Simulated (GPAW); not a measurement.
## A GW chain in GPAW: K2Te (Fm-3m)

How does a plane-wave GW calculation on K2Te (Fm-3m) run from the first input to the gap?

Main program and level: GPAW 26.7.0; LDA and many-body steps on it, plane waves.

The database entry behind the starting cell differs from later determinations by our own check (0.1 to 0.3 % short, probably kX units), so it need not match the best structure at ambient conditions.

## Step 1: The structure

The structure is cubic, space group Fm-3m (No. 225). Conventional cell: a = 8.152 Å, b = 8.152 Å, c = 8.152 Å, α = 90.00°, β = 90.00°, γ = 90.00°. Nearest to K lie 4 Te at 3.53 Å. Te has 8 K at 3.53 Å nearest. Farther neighbours and most contacts between anions are not listed.

The cell and positions come from the Crystallography Open Database and are kept as given unless a step says otherwise. Spin-orbit coupling is left out unless a step names it.

## Step 2: Ground state

This step: GPAW 26.7.0; DFT, LDA, plane waves, PAW.

The ground-state density comes first.

Contents of run.py:

```python
import json
import numpy as np
from gpaw.mpi import world
from ase import Atoms
from gpaw import GPAW, PW, FermiDirac

atoms = Atoms(['K', 'K', 'Te'],
    cell=[[0.0000000000, 4.0760000000, 4.0760000000],
      [4.0760000000, 0.0000000000, 4.0760000000],
      [4.0760000000, 4.0760000000, 0.0000000000]],
    scaled_positions=[[0.2500000000, 0.2500000000, 0.2500000000],
      [0.7500000000, 0.7500000000, 0.7500000000],
      [0.0000000000, 0.0000000000, 0.0000000000]],
    pbc=(True, True, True))
calc = GPAW(mode=PW(450),
    xc='LDA',
    kpts={'size': (6, 6, 6), 'gamma': True},
    occupations=FermiDirac(0.001),
    nbands=-7,
    convergence={'density': 1e-6, 'bands': -3},
    maxiter=100,
    txt='gs.txt')
atoms.calc = calc
res = {'energy': atoms.get_potential_energy()}
kpts = calc.get_ibz_k_points()
res['kpts'] = kpts
res['eigenvalues'] = [calc.get_eigenvalues(kpt=k) for k in range(len(kpts))]
res['n_electrons'] = calc.get_number_of_electrons()
calc.write('gs.gpw')

if world.rank == 0:
    with open('result.json', 'w') as f:
        json.dump(res, f, default=lambda x: x.tolist())
```

Launch:

```
$ mpirun -n 4 gpaw python run.py
```

Numbers of over 12 decimals in the logs are rounded to 6 here.

Log:

```text
__  _  _
 | _ |_)|_||  |
 |__||  | ||/\| - 26.7.0

Input parameters:
  mode=PW(ecut=450.000000),
  convergence={'density': 1e-06, 'bands': -3},
  kpts=MonkhorstPack(size=(6, 6, 6), gamma=True),
  maxiter=100,
  nbands=-7,
  occupations=Occupations(name='fermi-dirac', width=0.001, fixmagmom=False),
  xc=XC(name='LDA')
  [... matrices ...]
Diagonalizing LCAO Hamiltonian
Converting LCAO to pw mode

                          K

             K

       Te

Atoms  # Å, Bohr magnetons
|   | symbol |        x |        y |        z |    initial magnetic moments |
| 0 |      K | 2.038000 | 2.038000 | 2.038000 | ( 0.0000,  0.0000,  0.0000) |
| 1 |      K | 6.114000 | 6.114000 | 6.114000 | ( 0.0000,  0.0000,  0.0000) |
| 2 |     Te | 0.000000 | 0.000000 | 0.000000 | ( 0.0000,  0.0000,  0.0000) |

Unit cell  # Å
| periodic |        x |        y |        z |  lengths |    angles |
|      yes | 0.000000 | 4.076000 | 4.076000 | 5.764334 | 60.000000 |
|      yes | 4.076000 | 0.000000 | 4.076000 | 5.764334 | 60.000000 |
|      yes | 4.076000 | 4.076000 | 0.000000 | 5.764334 | 60.000000 |

Number of symmetries: 48
Symmetry operations  # r_c * U_cc + t_c -> r_c
|    | kind |            matrix            |
|  0 |  σ   |  1, 0, 0,  1, 0,-1,  1,-1, 0 |
|  1 |  C2  |  1, 0, 0,  1,-1, 0,  1, 0,-1 |
|  2 |  E   |  1, 0, 0,  0, 1, 0,  0, 0, 1 |
|  3 |  σ   |  1, 0, 0,  0, 0, 1,  0, 1, 0 |
|  4 |  C4  |  1, 0,-1,  1, 0, 0,  1,-1, 0 |
|  5 |  S6  |  1, 0,-1,  1,-1, 0,  1, 0, 0 |
|  6 |  σ   |  1, 0,-1,  0, 1,-1,  0, 0,-1 |
|  7 |  C3  |  1, 0,-1,  0, 0,-1,  0, 1,-1 |
|  8 |  S6  |  1,-1, 0,  1, 0, 0,  1, 0,-1 |
|  9 |  C4  |  1,-1, 0,  1, 0,-1,  1, 0, 0 |
| 10 |  C3  |  1,-1, 0,  0,-1, 1,  0,-1, 0 |
| 11 |  σ   |  1,-1, 0,  0,-1, 0,  0,-1, 1 |
| 12 |  σ   |  0, 1, 0,  1, 0, 0,  0, 0, 1 |
| 13 |  C4  |  0, 1, 0,  0, 1,-1, -1, 1, 0 |
| 14 |  C3  |  0, 1, 0,  0, 0, 1,  1, 0, 0 |
| 15 |  S6  |  0, 1, 0, -1, 1, 0,  0, 1,-1 |
| 16 |  C2  |  0, 1,-1,  1, 0,-1,  0, 0,-1 |
| 17 |  σ   |  0, 1,-1,  0, 1, 0, -1, 1, 0 |
| 18 |  S4  |  0, 1,-1,  0, 0,-1,  1, 0,-1 |
| 19 |  C4  |  0, 1,-1, -1, 1, 0,  0, 1, 0 |
| 20 |  C3  |  0, 0, 1,  1, 0, 0,  0, 1, 0 |
| 21 |  σ   |  0, 0, 1,  0, 1, 0,  1, 0, 0 |
| 22 |  S6  |  0, 0, 1,  0,-1, 1, -1, 0, 1 |
| 23 |  C4  |  0, 0, 1, -1, 0, 1,  0,-1, 1 |
| 24 |  S4  |  0, 0,-1,  1, 0,-1,  0, 1,-1 |
| 25 |  C3  |  0, 0,-1,  0, 1,-1,  1, 0,-1 |
| 26 |  C2  |  0, 0,-1,  0,-1, 0, -1, 0, 0 |
| 27 |  S6  |  0, 0,-1, -1, 0, 0,  0,-1, 0 |
| 28 |  S4  |  0,-1, 1,  1,-1, 0,  0,-1, 0 |
| 29 |  C4  |  0,-1, 1,  0, 0, 1, -1, 0, 1 |
| 30 |  C2  |  0,-1, 1,  0,-1, 0,  1,-1, 0 |
| 31 |  σ   |  0,-1, 1, -1, 0, 1,  0, 0, 1 |
| 32 |  C3  |  0,-1, 0,  1,-1, 0,  0,-1, 1 |
| 33 |  S6  |  0,-1, 0,  0, 0,-1, -1, 0, 0 |
| 34 |  S4  |  0,-1, 0,  0,-1, 1,  1,-1, 0 |
| 35 |  C2  |  0,-1, 0, -1, 0, 0,  0, 0,-1 |
| 36 |  C2  | -1, 1, 0,  0, 1, 0,  0, 1,-1 |
| 37 |  S6  | -1, 1, 0,  0, 1,-1,  0, 1, 0 |
| 38 |  S4  | -1, 1, 0, -1, 0, 1, -1, 0, 0 |
| 39 |  C3  | -1, 1, 0, -1, 0, 0, -1, 0, 1 |
| 40 |  S6  | -1, 0, 1,  0, 0, 1,  0,-1, 1 |
| 41 |  C2  | -1, 0, 1,  0,-1, 1,  0, 0, 1 |
| 42 |  C3  | -1, 0, 1, -1, 1, 0, -1, 0, 0 |
| 43 |  S4  | -1, 0, 1, -1, 0, 0, -1, 1, 0 |
| 44 |  C2  | -1, 0, 0,  0, 0,-1,  0,-1, 0 |
| 45 |  i   | -1, 0, 0,  0,-1, 0,  0, 0,-1 |
| 46 |  σ   | -1, 0, 0, -1, 1, 0, -1, 0, 1 |
| 47 |  C2  | -1, 0, 0, -1, 0, 1, -1, 1, 0 |

BZ-sampling:
  Number of BZ points: 216
  Number of IBZ points: 16

  Monkhorst-Pack size: [6, 6, 6]
  Monkhorst-Pack shift: [0.083333, 0.083333, 0.083333]

K-points  # in reciprocal-cell coordinates
|     |                                coordinates |     weight |
|   0 | (  0.00000000,   0.00000000,   0.00000000) | 0.00462963 |
|   1 | (  0.16666667,   0.16666667,   0.00000000) | 0.02777778 |
|   2 | (  0.16666667,   0.16666667,   0.16666667) | 0.03703704 |
|   3 | (  0.33333333,   0.16666667,   0.16666667) | 0.05555556 |
|   4 | (  0.33333333,   0.33333333,  -0.33333333) | 0.05555556 |
|   5 | (  0.33333333,   0.33333333,   0.00000000) | 0.02777778 |
|   6 | (  0.33333333,   0.33333333,   0.16666667) | 0.11111111 |
|   7 | (  0.33333333,   0.33333333,   0.33333333) | 0.03703704 |
|   8 | (  0.50000000,   0.33333333,  -0.33333333) | 0.11111111 |
|   9 | (  0.50000000,   0.33333333,  -0.16666667) | 0.05555556 |
| ... |                                            |            |
|  15 | (  0.50000000,   0.50000000,   0.50000000) | 0.01851852 |

Plane wave coefficients: 2954
Cutoff: 450.000000 eV

Spin-components: 1 (collinear spins)
Bands:           19
Projectors:      15
Spin-degeneracy: 2
Datatype:        complex128

  Storage: CPU
  Wave functions: 14_061_824 bytes (3_515_456 per core)
  Projectors: 16_282_112 bytes (4_070_528 per core)
  [... matrices ...]
Parallelization:
  kpt:    4
  domain: 1
  band:   1

Density:
  Valence electrons: 24.0
  Components: 1
  Grid points: [30 30 30]
  Charge: 0.0  # |e|

Potential:
  Grid points: [30 30 30]

species:
  K:
    name:    Potassium
    Z:       19.0
    valence: 9
    core:    10
    charge:  0.0  # [|e|]
    compensation charges:
      type: gauss
      rc: 0.35  # [Å]
      lmax: 2
    cutoffs:
      filter: 1.91  # [Å]
      core: 1.27  # [Å]
    projectors
    | kind |    occ | energy [eV] | rcut [Å] |
    |   3s |  2.000 |     -35.177 |    1.122 |
    |   4s |  1.000 |      -2.428 |    1.122 |
    |   3p |  6.000 |     -18.839 |    1.106 |
    |    p |        |       8.373 |    1.106 |
    |    d |        |       0.000 |    0.937 |

    Using partial waves for K as LCAO basis

  Te:
    name:    Tellurium
    Z:       52.0
    valence: 6
    core:    46
    charge:  0.0  # [|e|]
    compensation charges:
      type: gauss
      rc: 0.36  # [Å]
      lmax: 2
    cutoffs:
      filter: 2.09  # [Å]
      core: 3.17  # [Å]
    projectors
    | kind |    occ | energy [eV] | rcut [Å] |
    |   5s |  2.000 |     -15.337 |    1.180 |
    |   5p |  4.000 |      -6.113 |    1.196 |
    |    s |        |      11.875 |    1.180 |
    |    p |        |      21.098 |    1.196 |
    |    d |        |       0.000 |    1.238 |

    Using partial waves for Te as LCAO basis

Reference energy: -217318.836114  # eV

eigensolver:
  PPCG
  Converge bands: -3
  niter=2

density mixing:
  MSR1-Mixer
  Pratt-step length: 0.05
  Maximum mixing coefficient: 0.75
  Old densities: 10
  SVD Regularization: 0.005
  Good broyden scale: 1.0
  Trust region scale: 1.0
  Backstep threshold: 4.0
  History deletion threshold: 6.0
  Fourier metric: weight=20.0, sigma=0.015

occupation numbers:
  Fermi-Dirac:
    width: 0.0010  # eV

poisson solver:
  ecut: 3600.000000  # eV

xc functional:
  name: None

Initialization done in: 1.160 s

convergence criteria:
- Maximum integral of absolute [dens]ity change: 1e-06 electrons / valence electron
- Maximum [total energy] change in last 3 cyles: 0.0005 eV / valence electron
- Maximum integral of absolute [eigenst]ate change: 4e-08 eV^2 / valence electron
maximum number of iterations: 100

SCF iterations
|iter     |     time |      energy | eigst |  dens |
|iter:   1|  |  -10.296633 | +1.85 |       |
|iter:   2|  |  -10.181374 | +0.34 | -1.14 |
|iter:   3|  |   -9.669208 | -0.17 | -1.17 |
|iter:   4|  |   -9.655294 | -0.44 | -1.62 |
|iter:   5|  |   -9.654160 | -1.07 | -2.00 |
|iter:   6|  |   -9.654185c| -1.78 | -2.61 |
|iter:   7|  |   -9.654188c| -1.94 | -3.49 |
|iter:   8|  |   -9.654188c| -2.21 | -3.95 |
|iter:   9|  |   -9.654188c| -2.83 | -4.80 |
|iter:  10|  |   -9.654188c| -3.32 | -5.54 |
|iter:  11|  |   -9.654188c| -3.95 | -6.26c|
|iter:  12|  |   -9.654188c| -4.33 | -6.90c|
|iter:  13|  |   -9.654188c| -4.87 | -7.36c|
|iter:  14|  |   -9.654188c| -5.09 | -8.33c|
|iter:  15|  |   -9.654188c| -5.50 | -8.78c|
|iter:  16|  |   -9.654188c| -5.86 | -9.01c|
|iter:  17|  |   -9.654188c| -6.32 | -9.78c|
|iter:  18|  |   -9.654188c| -6.99 |-10.44c|
|iter:  19|  |   -9.654188c| -7.39 |-10.62c|
|iter:  20|  |   -9.654188c| -7.81c|-11.10c|

Converged in 20 steps
SCF loop duration: 9.316 s (0.466 s/step)
Energy contributions relative to reference atoms: (reference = -217318.836114)
  [... matrices ...]
Energy contributions:
  Kinetic:           1.706903
  Coulomb:          -0.405391
  Zero:             -1.121387
  External:          0.000000
  Xc:               -9.834312
  Entropy:          -0.000000
  Spinorbit:         0.000000
  ----------------------------
  Free energy:      -9.654188
  Extrapolated:     -9.654188

dipole moment: (-34.911808, -34.911808, -34.911808)  # |e|*Ang

Fermi level: 1.359
Eigenvalues  # (at kpt = [0.000, 0.000, 0.000])
| band index |      eig [eV] | occ [0-2] |
|          0 |       -28.464 |     2.000 |
|        ... |               |           |
|          4 |       -12.244 |     2.000 |
|          5 |       -12.130 |     2.000 |
|          6 |       -12.130 |     2.000 |
|          7 |       -12.130 |     2.000 |
|          8 |        -7.892 |     2.000 |
|          9 |         0.662 |     2.000 |
|         10 |         0.662 |     2.000 |
|         11 |         0.662 |     2.000 |
|         12 |         2.689 |     0.000 |
|         13 |         5.572 |     0.000 |
|         14 |         5.572 |     0.000 |
|         15 |         7.101 |     0.000 |
|         16 |         7.101 |     0.000 |
|         17 |         7.101 |     0.000 |
|         18 |         7.564 |     0.000 |

Gap: 1.971 eV
Transition (v -> c):
  (s=0, k=15, n=11, [0.50, 0.50, 0.50]) -> (s=0, k=0, n=12, [0.00, 0.00, 0.00])
Direct/indirect transitions are different
Direct gap: 2.027 eV
Transition at: (s=0, k=0, n=11, [0.00, 0.00, 0.00])
# Writing to gs.gpw (mode='')
  [... matrices ...]
```

The job ended after 12 s (4 MPI ranks of Arm Neoverse V1, shared host; peak memory 0.71 GiB).

Numbers from this step:

```yaml
total_energy: -9.654 eV
gap: 1.971 eV
k_of_the_valence_top: 0.5, 0.5, 0.5
k_of_the_conduction_bottom: 0, 0, 0
least_direct_gap: 2.027 eV
```

The gap is indirect, with the least direct gap 0.06 eV higher.

## Step 3: Empty states on the mesh, 2×2×2 mesh, 465 bands

The sums over transitions need many empty states on a uniform mesh; this step solves for them.

Contents of run.py:

```python
import json
import numpy as np
from gpaw.mpi import world
from gpaw import GPAW

calc = GPAW('gs.gpw').fixed_density(kpts={'size': (2, 2, 2), 'gamma': True},
    parallel={'domain': 1, 'band': 1},
    txt='nscf.txt')
calc.diagonalize_full_hamiltonian(nbands=465)
calc.write('full.gpw', mode='all')
res = {}
kpts = calc.get_ibz_k_points()
res['kpts'] = kpts
res['eigenvalues'] = [calc.get_eigenvalues(kpt=k) for k in range(len(kpts))]
res['n_electrons'] = calc.get_number_of_electrons()

if world.rank == 0:
    with open('result.json', 'w') as f:
        json.dump(res, f, default=lambda x: x.tolist())
```

Launch:

```
$ mpirun -n 3 gpaw python run.py
```

Log:

```text
Diagonalizing LCAO Hamiltonian
Converting LCAO to pw mode
convergence criteria:
- Maximum integral of absolute [eigenst]ate change: 4e-08 eV^2 / valence electron
maximum number of iterations: 100

SCF iterations
|iter     |     time |      energy | eigst |  dens |
|iter:   1|  |             | +1.64 |       |
|iter:   2|  |             | +0.13 |       |
|iter:   3|  |             | +0.07 |       |
[...]
|iter:  29|  |             | -7.00 |       |
|iter:  30|  |             | -7.21 |       |
|iter:  31|  |             | -7.53c|       |
SCF steps: 31
  __  _  _
 | _ |_)|_||  |
 |__||  | ||/\| - 26.7.0

Input parameters:
  mode=PW(ecut=450.000000),
  convergence={'density': 1e-06, 'bands': -3},
  gpts=array([30, 30, 30]),
  kpts=MonkhorstPack(size=(2, 2, 2), gamma=True),
  maxiter=100,
  nbands=19,
  occupations=Occupations(name='fermi-dirac', width=0.001, fixmagmom=False),
  parallel={'domain': 1, 'band': 1},
  xc=XC(name='LDA')
Matrix size: 2891x2891
# Writing to full.gpw (mode='all')
  [... matrices ...]

timing:  # [seconds]
  Total: 24.403  # ━━━━━━━━━━━━━━━━━━━━━━━━━━━━━━━━━━━━━━━━━━━━━━━━━━━━━━━━━━
```

Elapsed: 31 s, on 3 MPI ranks; peak memory 2.1 GiB; 92 s of CPU time.

This step gave:

```
gap                                                           : 1.971 eV
k of the valence top                                          : 0.5, 0.5, 0.5
k of the conduction bottom                                    : 0, 0, 0
least direct gap                                              : 2.027 eV
k points computed                                             : 3
lowest point of the top converged band, above the valence top : 123.9723 eV
```

On this mesh the gap is 1.971 eV.

## Step 4: Screening and self-energy, 2×2×2 mesh, 211 bands, screening to 78 eV

G0W0 replaces the xc potential by the self-energy, built once from these orbitals. Only a window of levels is corrected, while the sums run over the empty bands that the input names.

This step: G0W0 on LDA, plane waves, PAW.

Contents of run.py:

```python
import json
import numpy as np
from gpaw.mpi import world
from gpaw.response.g0w0 import G0W0

gw = G0W0('full.gpw',
    filename='gw',
    kpts=[0, 2],
    bands=(10, 14),
    ecut=78,
    nbands=211,
    integrate_gamma='WS',
    ppa=True)
gw.calculate()
res = {mode: {k: v for k, v in r.items() if k != 'sigma_eskwn'}
       for mode, r in gw.all_results.items()}

if world.rank == 0:
    with open('result.json', 'w') as f:
        json.dump(res, f, default=lambda x: x.tolist())
```

Launch:

```
$ mpirun -n 4 gpaw python run.py
```

Log:

```text
Using integrator: PointIntegrator
FrequencyGridDescriptor(from 0.000+0.000j to 0.000+27.211j eV, 2 points)
Nonperiodic BCs:  [False False False]
Using integrator: PointIntegrator
FrequencyGridDescriptor(from 0.000+0.000j to 0.000+27.211j eV, 2 points)
Nonperiodic BCs:  [False False False]
  ___  _ _ _
 |   || | | |
 | | || | | |
 |__ ||_____|
 |___|

BZ k-points: Symmetries present (total): 48

  [... matrices ...]
8 k-points: 2 x 2 x 2 Monkhorst-Pack grid + [1/4,1/4,1/4]
3 k-points in the irreducible part of the Brillouin zone
       k-points in crystal coordinates                weights
   0:     0.00000000    0.00000000    0.00000000          1/8
   1:     0.50000000    0.50000000    0.00000000          3/8
   2:     0.50000000    0.50000000    0.50000000          4/8

Distributing spins, k-points and bands (1 x 2 x 4) over 4 processes
Number of blocks: 1

Quasi particle states:
k-points (IBZ indices): [0, 2]
Band range: (10, 14)
  [... matrices ...]
Computational parameters:
Plane wave cut-off: 78 eV
Number of bands: 211
Coulomb cutoff: None
Broadening: 0.1 eV

fxc modes: GW
Kernel: RPA
Using Godby-Needs plasmon-pole approximation:
  Fitting energy: i*E0, E0 = 1.000 Hartree
Summing all q:

Calculating screened Coulomb potential
No Coulomb truncation
FrequencyGridDescriptor(from 0.000+0.000j to 0.000+27.211j eV, 2 points)
Removing empty qpoint cache files...

Calculating chi0 body with:
    Ground state adapter containing:
    Number of spins: 1
    Number of kpoints: 8
    Number of irreducible kpoints: 3
    Number of completely occupied states: 12
    Number of partially occupied states: 12
    Occupied states memory: 4.94384765625 M / cpu

    Linear response parametrization:
    q_c: [0.0, 0.0, 0.0]
    Number of frequency points: 2
    Planewave cutoff: 78.0
    Number of bands: 211
    Number of planewaves: 181
    Broadening (eta): 1e-06
    comm.size: 4
    kncomm.size: 4
    blockcomm.size: 1

    Memory estimate of potentially large arrays:
        chi0_wGG: 0.999786 M / cpu
Integrating chi0 body.

Symmetries of q_c:
    Direct symmetries (Uq -> q): 48
    Indirect symmetries (TUq -> q): 0
In total 48 allowed symmetries.

  [... matrices ...]
3 groups of equivalent kpoints. 62.5% reduction.

Integral kind: response function
Integrating chi0 head and wings.

Symmetries of q_c:
    Direct symmetries (Uq -> q): 48
    Indirect symmetries (TUq -> q): 0
In total 48 allowed symmetries.

  [... matrices ...]
3 groups of equivalent kpoints. 62.5% reduction.

Integral kind: response function wings

Calculating chi0 body with:
    Ground state adapter containing:
    Number of spins: 1
    Number of kpoints: 8
    Number of irreducible kpoints: 3
    Number of completely occupied states: 12
    Number of partially occupied states: 12
    Occupied states memory: 4.94384765625 M / cpu

    Linear response parametrization:
[... the further q-points ...]

Results:
f:      Occupation numbers
eps:     KS-eigenvalues [eV]
vxc:     KS vxc [eV]
exx:     Exact exchange [eV]
sigma:   Self-energies [eV]
dsigma:  Self-energy derivatives
Z:       Renormalization factors
qp:      QP-energies [eV]

k-point 0 (0): (0.000, 0.000, 0.000)                GW
band       f     eps     vxc     exx   sigma  dsigma       Z      qp
                                                                   GW
  10   1.000   0.662 -12.171 -14.545   1.254  -0.255   0.797  -0.231
  11   1.000   0.662 -12.171 -14.545   1.254  -0.256   0.796  -0.230
  12   0.000   2.689  -7.477  -3.744  -2.985  -0.203   0.831   3.311
  13   0.000   5.572  -8.779  -3.869  -3.418  -0.219   0.821   6.797

k-point 1 (2): (0.500, 0.500, 0.500)                GW
band       f     eps     vxc     exx   sigma  dsigma       Z      qp
                                                                   GW
  10   1.000   0.718 -12.409 -14.799   1.266  -0.256   0.796  -0.176
  11   1.000   0.718 -12.409 -14.799   1.266  -0.256   0.796  -0.176
  12   0.000   4.508  -8.165  -4.002  -3.248  -0.213   0.825   5.263
  13   0.000   5.212  -7.685  -3.693  -3.187  -0.205   0.830   5.881
```

Elapsed: 17 s, on 4 MPI ranks; peak memory 1.4 GiB.

This step gave:

```yaml
g0w0_gap_on_the_points_computed: 3.486 eV
least_direct_g0w0_gap_on_the_computed_points: 3.541 eV
z_at_the_valence_top: 0.7959
z_at_the_conduction_bottom: 0.8310
starting_gap_on_the_mesh: 1.971 eV
k_of_the_valence_top: 0.5, 0.5, 0.5
k_of_the_conduction_bottom: 0, 0, 0
```

The gap on the mesh goes from 1.97 eV to 3.49 eV, a correction of +1.52 eV.

Limits: finite bands, cutoff and mesh; no spin-orbit coupling; coarse k mesh. v1 is the top filled band, c1 the lowest empty one. The levels before and after the correction (eV, zero at the valence-band top of each column):

```csv
,conduction bottom,valence top
Kohn-Sham,1.97,0.00
G0W0,3.49,0.00
```

```csv
,level,energy (eV)
Kohn-Sham,Γ v2-v1,-0.057
Kohn-Sham,Γ c1,1.971
Kohn-Sham,Γ c2,4.854
Kohn-Sham,(0.5 0.5 0.5) v2-v1,0.000
Kohn-Sham,(0.5 0.5 0.5) c1,3.790
Kohn-Sham,(0.5 0.5 0.5) c2,4.494
G0W0,Γ v2-v1,-0.055
G0W0,Γ c1,3.486
G0W0,Γ c2,6.972
G0W0,(0.5 0.5 0.5) v2-v1,0.000
G0W0,(0.5 0.5 0.5) c1,5.438
G0W0,(0.5 0.5 0.5) c2,6.057
```

## Step 5: Where the time went

Times are wall times on the hardware named with each run, good to a factor of about two.

| step | time | share | memory (GiB) |
| --- | --- | --- | --- |
| ground state | 12 s | 21 % | 0.71 |
| empty states on the mesh | 31 s | 52 % | 2.1 |
| screening and self-energy | 17 s | 28 % | 1.4 |

## Step 6: Results

- LDA gap: 1.97 eV, indirect
- G0W0 gap on the mesh: 3.49 eV
- GW settings: 2×2×2 mesh, 211 bands, screening to 78 eV, Godby-Needs plasmon pole
- known limits: not at the basis limit; no spin-orbit coupling; coarse k mesh

What this shows: G0W0 moves the gap on the mesh from 1.97 eV to 3.49 eV (+1.52 eV), with Z of 0.80 and 0.83 at the edges. Only 2 of the mesh's irreducible points were corrected, so a valley elsewhere could overtake. The dearest step here is «empty states on the mesh». Bands and cutoff are finite, so the gap is not at the basis limit. The miss can reach some tenths of an eV and take either sign; the mesh is an error of its own. These stock PAW sets were not made for GW; the filled d or f shell of Te lies in the frozen core, which bears on start and correction. In the G0W0 run levels were corrected at 2 k points alone, so a gap called «on the mesh» is the least over those, and an edge elsewhere would be missed. The 2×2×2 mesh is coarse for this cell, which bears on the long-range parts of exchange and screening. The many-body steps are scalar-relativistic: spin-orbit coupling is not in them.

[Paths, hosts, dates, memory and timing lines, banners, echoed tables and standing remarks are left out of the program output.]

[Logs are printed without paths, hosts, clocks, repeated set-up lines and the standing remarks that a program may print on its own settings, such as how far it seeks lower states.]

[Runs of the session that timed out or met a known fault of the program may be left out.]

[Hosts, paths, dates, database ids (printed as entryN), source tags and the programs' standing remarks are cut or masked in the printed files.]
